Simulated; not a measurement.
## Tl (P6_3/mmc, 2 atoms in the cell): from the cell to its phonons

Aim: the vibrations of Tl (P6_3/mmc, 2 atoms in the cell), their spectra, and whether the structure is stable.

Calculated with an electronic-structure code; DFT PBEsol, scalar-relativistic, plane waves, PAW; PAW set soft_1.

Most raw output is cut from this account.

### 1. Set-up

It takes space group P6_3/mmc (No. 194, hexagonal). The conventional cell has a = 3.456 Å, b = 3.456 Å, c = 5.525 Å, α = 90.00°, β = 90.00°, γ = 120.00°. Nearest to Tl lie 12 Tl at 3.41 to 3.46 Å.

Coordinates:

```cif
data_structure
_symmetry_space_group_name_H-M 'P6_3/mmc'
_symmetry_Int_Tables_number 194
_cell_length_a 3.4560
_cell_length_b 3.4560
_cell_length_c 5.5250
_cell_angle_alpha 90.000
_cell_angle_beta 90.000
_cell_angle_gamma 120.000
_cell_volume 57.15
loop_
_atom_site_label
_atom_site_type_symbol
_atom_site_symmetry_multiplicity
_atom_site_Wyckoff_symbol
_atom_site_fract_x
_atom_site_fract_y
_atom_site_fract_z
_atom_site_occupancy
Tl1 Tl 2 c 0.33333 0.66667 0.25000 1
```

### 2. Relaxation

Harmonic phonons are second derivatives at a point where the forces vanish, and they are wanted at zero stress, so atoms and cell are relaxed first.

Input file input.yaml:

```yaml
crystal:
  lattice:
    - [3.456, 0.0, 0.0]
    - [-1.728, 2.9929837955, 0.0]
    - [0.0, 0.0, 5.525]
  atoms:
    - { symbol: Tl, position: [0.3333333333, 0.6666666667, 0.25] }
    - { symbol: Tl, position: [0.6666666667, 0.3333333333, 0.75] }
kpoints:
  mp_grid: { grid: [18, 18, 10] }
hamiltonian:
  xc: pbesol
  pseudopotentials: { kind: paw, paw: { folder: soft_1 }, xc_functional: pbe }
scf:
  occupations: { method: gaussian, width: 0.1 }
output:
  forces: true
  stress: true
  eigenvalues: true
relax:
  adjacent_minimum: "off"
  f_tol: 0.005
  max_steps: 80
  cell: { stress_tol: 0.05 }
```

Started as:

```console
$ dft run input.yaml --threads 4 --pin off --max-ram 15360MiB --backend cpu --events-out ev --progress --plain --runs-dir out
```

It took 9.8 s on 4 threads of Arm Neoverse V2, shared host; peak memory 0.48 GiB.

Step by step:

```csv
step,energy less that of the first step (eV),largest force component (eV/Å),pressure (GPa),volume (Å³)
1,0.0000,0.0000,0.04,57.15
2,-0.0001,0.0000,0.01,57.20
3,-0.0002,0.0000,0.01,57.22
4*,-0.0002,0.0000,0.01,57.22
```

Relaxation steps marked * repeat the geometry before them on a plane-wave basis chosen anew for their cell, so energy and pressure can jump there.

The run keeps the 24 symmetry operations that it works with, so distortions that break them were not tested.

```csv
"conventional cell, symmetrised",before,after,change
a (Å),3.456,3.464,+0.2 %
b (Å),3.456,3.464,+0.2 %
c (Å),5.525,5.507,-0.3 %
volume (Å³/atom),28.57,28.61,+0.1 %
```

The relaxed structure:

```xyz
2
Lattice="3.4638 0.0000 0.0000 -1.7319 2.9998 0.0000 0.0000 0.0000 5.5067" Properties=species:S:1:pos:R:3 pbc="T T T"
Tl    0.0000    1.9998    1.3767
Tl    1.7319    0.9999    4.1300
```

Numbers from this step:

* pressure: 0.01103 GPa
* volume per atom: 28.61 Å³
* gap on the k-mesh: 0 eV

In this step the volume went from 28.57 to 28.61 Å³/atom.

### 3. Tight relaxation

Phonons need a cell at rest on their own settings, so the relaxation is repeated with tight tolerances on forces and stress, using the mesh and the filling of the phonon run that follows.

input.yaml, the sections that differ from step 2:

```yaml
crystal:
  lattice:
    - [3.4638263388, 0.0, 0.0]
    - [-1.7319131694, 2.9997616037, 0.0]
    - [0.0, 0.0, 5.5067297735]
  atoms:
    - { symbol: Tl, position: [0.3333333333, 0.6666666667, 0.25] }
    - { symbol: Tl, position: [0.6666666667, 0.3333333333, 0.75] }
scf:
  occupations: { method: methfessel_paxton, width: 0.2 }
relax:
  adjacent_minimum: "off"
  f_tol: 0.001
  max_steps: 60
  cell: { stress_tol: 0.01 }
# kpoints, hamiltonian, output: as in step 2
```

It took 7.6 s on 4 threads; peak memory 0.48 GiB.

Little changed from the start: no atom moved by 0.005 Å and no cell edge by 0.1 %.

This step gave:

* pressure: -9.97e-4 GPa

The forces vanish by symmetry and the pressure is -0.001 GPa, within the tolerances set. The cell now holds 28.61 Å³/atom.

### 4. Modes at Γ

The zone centre comes first: it holds the modes that light can see, as far as symmetry allows. No field response is asked, since the mesh shows no gap.

input.yaml, the sections that differ from step 3:

```yaml
crystal:
  lattice:
    - [3.4635004667, 0.0, 0.0]
    - [-1.7317502334, 2.9994793902, 0.0]
    - [0.0, 0.0, 5.5079275159]
  atoms:
    - { symbol: Tl, position: [0.3333333333, 0.6666666667, 0.25] }
    - { symbol: Tl, position: [0.6666666667, 0.3333333333, 0.75] }
output:
  eigenvalues: true
phonons:
  method: dfpt
# kpoints, hamiltonian, scf: as in step 3
# relax: removed
```

The job ended after 29 s (4 threads; peak memory 1.6 GiB; 1.8 min of CPU time).

This step gave:

```yaml
sum_rule_residual_before_enforcement: 5.38e-5 eV/Å²
point_group: 6/mmm
highest_optical_mode_at_the_zone_centre_no_lo_to_term: 86.38 cm⁻¹
lowest_optical_zone_centre_mode: 30.39 cm⁻¹
```

Patterns of degenerate modes are one choice out of their space. Modes at Γ:

```csv
mode,frequency (cm⁻¹),symmetry
1,0.0,acoustic
2,0.0,acoustic
3,0.0,acoustic
4,30.4,E2g
5,30.4,E2g
6,86.4,B1g
```

Displacements in mode 5 (30.4 cm⁻¹), the largest set to 1:
```
Tl1 -1.00  0.00  0.00
Tl2  1.00  0.00  0.00
```

Displacements in mode 6 (86.4 cm⁻¹), the largest set to 1:
```
Tl1  0.00  0.00  1.00
Tl2  0.00  0.00 -1.00
```

Before it was imposed, the acoustic sum rule was missed by 5.4e-5 eV/Å². Small misses are needed for a sound result but don't prove that mesh and cutoff are converged. The lowest optical mode is real, 30.4 cm⁻¹.

### 5. The dispersion

Stability and thermal properties need the whole zone. Linear response on a 3×3×2 q mesh gives force constants as far as a supercell of that size would.

input.yaml, as its differences from that of step 4:

```diff
@@ -19 +19,9 @@
   method: dfpt
+  qmesh: [3, 3, 2]
+  temperatures: { t_max: 1000, t_step: 50 }
+  qpath:
+    path:
+      - [[0.0, 0.0, 0.0], [0.5, 0.0, 0.0], [0.33333333, 0.33333333, 0.0], [0.0, 0.0, 0.0], [0.0, 0.0, 0.5], [0.5, 0.0, 0.5], [0.33333333, 0.33333333, 0.5], [0.0, 0.0, 0.5]]
+      - [[0.5, 0.0, 0.5], [0.5, 0.0, 0.0]]
+      - [[0.33333333, 0.33333333, 0.5], [0.33333333, 0.33333333, 0.0]]
+    npoints: 10
```

Elapsed: 3.3 min, on 4 threads; peak memory 2.3 GiB.

Numbers from this step:

* sum-rule residual before enforcement: 4.79e-5 eV/Å²
* lowest frequency on the path: 0 cm⁻¹
* highest frequency on the path or at a solved wavevector: 86.4 cm⁻¹
* mean frequency: 46.9 cm⁻¹
* Debye temperature (second moment): 94 K
* logarithmic mean frequency: 42.7 cm⁻¹
* lowest mode on the q mesh (acoustic modes at Γ apart): 18.05 cm⁻¹
* zero-point energy per atom: 8.71 meV
* heat capacity at 300 K: 24.82 J/(mol atoms K)
* vibrational entropy at 300 K: 64.58 J/(mol atoms K)

Frequencies (cm⁻¹) solved at each irreducible wavevector; negative means imaginary. Frequencies by wavevector, by row:

```csv
q in reciprocal lattice units,star,mode 1,mode 2,mode 3,mode 4,mode 5,mode 6
0 0 0,1,0,0,0,30.4,30.4,86.4
0 0 -0.5,1,18.1,18.1,18.1,18.1,52.1,52.1
0 0.3333 0,6,19.7,29,43.1,56.7,65.1,70.7
0 0.3333 -0.5,6,31.6,31.6,38,38,71.3,71.3
0.3333 0.3333 0,2,47.8,47.8,48.2,61.6,61.6,65.8
0.3333 0.3333 -0.5,2,27.3,27.3,56.1,56.1,73.7,73.7
```

Interpolated from a 3×3×2 q mesh. Phonon branches along the path, in cm⁻¹:

```csv
point,branch 1,branch 2,branch 3,branch 4,branch 5,branch 6
Γ,0,0,0,30,30,86
halfway,15,23,39,46,56,77
M,24,37,47,62,66,74
halfway,37,39,54,58,64,71
K,48,48,48,62,62,66
halfway,26,26,38,55,56,74
Γ,0,0,0,30,30,86
halfway,8,8,24,27,27,76
A,18,18,18,18,52,52
halfway,28,28,36,36,64,64
L,35,35,38,38,78,78
halfway,30,30,48,48,76,76
H,27,27,56,56,74,74
halfway,29,29,40,40,67,67
A,18,18,18,18,52,52
jump to L,35,35,38,38,78,78
halfway,27,34,44,52,72,78
M,24,37,47,62,66,74
jump to H,27,27,56,56,74,74
halfway,36,36,50,63,69,69
K,48,48,48,62,62,66
```

Tetrahedra on a 21×21×12 mesh, mean over bins of 1 cm-1. Interpolated from a 3×3×2 q mesh. The phonon density of states by wavenumber; read off at these points:

```csv
wavenumber (cm⁻¹),phonon density of states (1/cm⁻¹/cell)
2.50,7.1e-4
5.00,0.00404
7.50,0.00782
10.00,0.0129
12.50,0.019
15.00,0.0262
17.50,0.0360
20.00,0.0484
22.50,0.0663
25.00,0.0968
27.50,0.163
30.00,0.128
32.50,0.124
35.00,0.125
37.50,0.105
40.00,0.102
42.50,0.101
45.00,0.104
47.50,0.0999
50.00,0.0857
52.50,0.0736
55.00,0.0651
57.50,0.0808
60.00,0.0620
62.50,0.0466
64.50,0.0900
65.00,0.0846
67.50,0.0793
70.00,0.101
72.50,0.170
73.50,0.174
75.00,0.119
77.50,0.0565
80.00,0.0109
82.50,0.00759
85.00,0.00375
```

Second derivatives of the energy by pair, one row for each kind of neighbour of each atom listed. Each entry sums the pair over the periodic images of the supercell that the q mesh stands for, and in a polar crystal it holds the long-range dipole part too. Force constants by pair, by row:

```csv
atom,neighbour,distance (Å),third of the trace (eV/Å²),along the pair's line (eV/Å²)
Tl1,itself,0,1.91,–
Tl1,Tl,3.403,-0.1824,-0.7273
Tl1,Tl,3.464,-0.1491,-0.5938
Tl1,Tl,4.856,-0.0016,0.0097
Tl1,Tl,5.508,0.041,0.0618
Tl1,Tl,5.964,-0.0104,-0.0112
Tl1,Tl,5.999,-0.0054,0.017
Tl1,Tl,6.506,0.017,0.0382
Tl2,itself,0,1.91,–
Tl2,Tl,3.403,-0.1824,-0.7273
Tl2,Tl,3.464,-0.1491,-0.5938
Tl2,Tl,4.856,-0.0016,0.0097
Tl2,Tl,5.508,0.041,0.0618
Tl2,Tl,5.964,-0.0104,-0.0112
Tl2,Tl,5.999,-0.0054,0.017
Tl2,Tl,6.506,0.017,0.0382
```

Harmonic thermodynamic functions per atom, from the density of states. Interpolated from a 3×3×2 q mesh. Thermodynamic functions, by row:

```csv
T (K),F_vib (meV/atom),S (J/mol-atom/K),C_V (J/mol-atom/K)
0,8.71,0,0
50,3.75,21.86,21.17
100,-12.06,37.65,23.89
200,-60.79,54.54,24.67
300,-122.9,64.58,24.82
400,-193.7,71.73,24.87
500,-271,77.28,24.9
600,-353.5,81.82,24.91
700,-440.4,85.66,24.92
800,-530.9,88.99,24.92
900,-624.7,91.92,24.93
1000,-721.3,94.55,24.93
```

Harmonic mean-square displacement, third of the trace. Interpolated from a 3×3×2 q mesh. Mean square displacements, by row:

```csv
T (K),Tl1 U_eq (Å²),Tl2 U_eq (Å²)
0,0.00219,0.00219
100,0.01182,0.01182
300,0.03494,0.03494
600,0.06979,0.06979
```

Symmetry leaves 6 wavevectors to solve. The lowest mode among them, the acoustic zeros apart, lies at q = (0, 0, -0.5) and is real, 18.1 cm⁻¹.

### 6. Summary of results

| Item | Value |
| --- | --- |
| space group after relaxation (within 0.01 Å) | P6_3/mmc |
| volume per atom | 28.6 Å³ |
| electronic character | no gap on this mesh |
| highest optical mode at the zone centre (no LO-TO term) | 86.4 cm⁻¹ |
| lowest optical zone-centre mode | 30.4 cm⁻¹ |
| lowest mode on the q mesh (acoustic modes at Γ apart) | 18.1 cm⁻¹ |
| highest frequency on the path or at a solved wavevector | 86.4 cm⁻¹ |
| zero-point energy per atom | 8.71 meV |
| heat capacity at 300 K | 24.8 J/(mol atoms K) |
| vibrational entropy at 300 K | 64.6 J/(mol atoms K) |
| Debye temperature (second moment) | 94 K |
| imaginary modes on the 3×3×2 q mesh | none |

What this shows: The structure is a minimum as far as tested: no mode is imaginary at the 6 irreducible wavevectors of the 3×3×2 mesh, and the softest away from the acoustic zeros lies at 18 cm⁻¹. The optical modes at Γ span 30 to 86 cm⁻¹. With no gap, or one that is small against the smearing, the frequencies hang on the k mesh and the smearing, most of all near Kohn anomalies. Spin-orbit coupling is left out, which can matter for the heavy elements here. The PAW files were made for PBE and serve the other functionals too. A phonon run warned that its eigensolver left some bands unconverged in a pass. These are harmonic frequencies at zero temperature: anharmonic shifts, linewidths and thermal expansion are left out.

[Logs are printed without paths, hosts, clocks, repeated set-up lines and the standing remarks that a program may print on its own settings, such as how far it seeks lower states.]

[Hosts, paths, dates, database ids (printed as entryN), source tags and the programs' standing remarks are cut or masked in the printed files.]
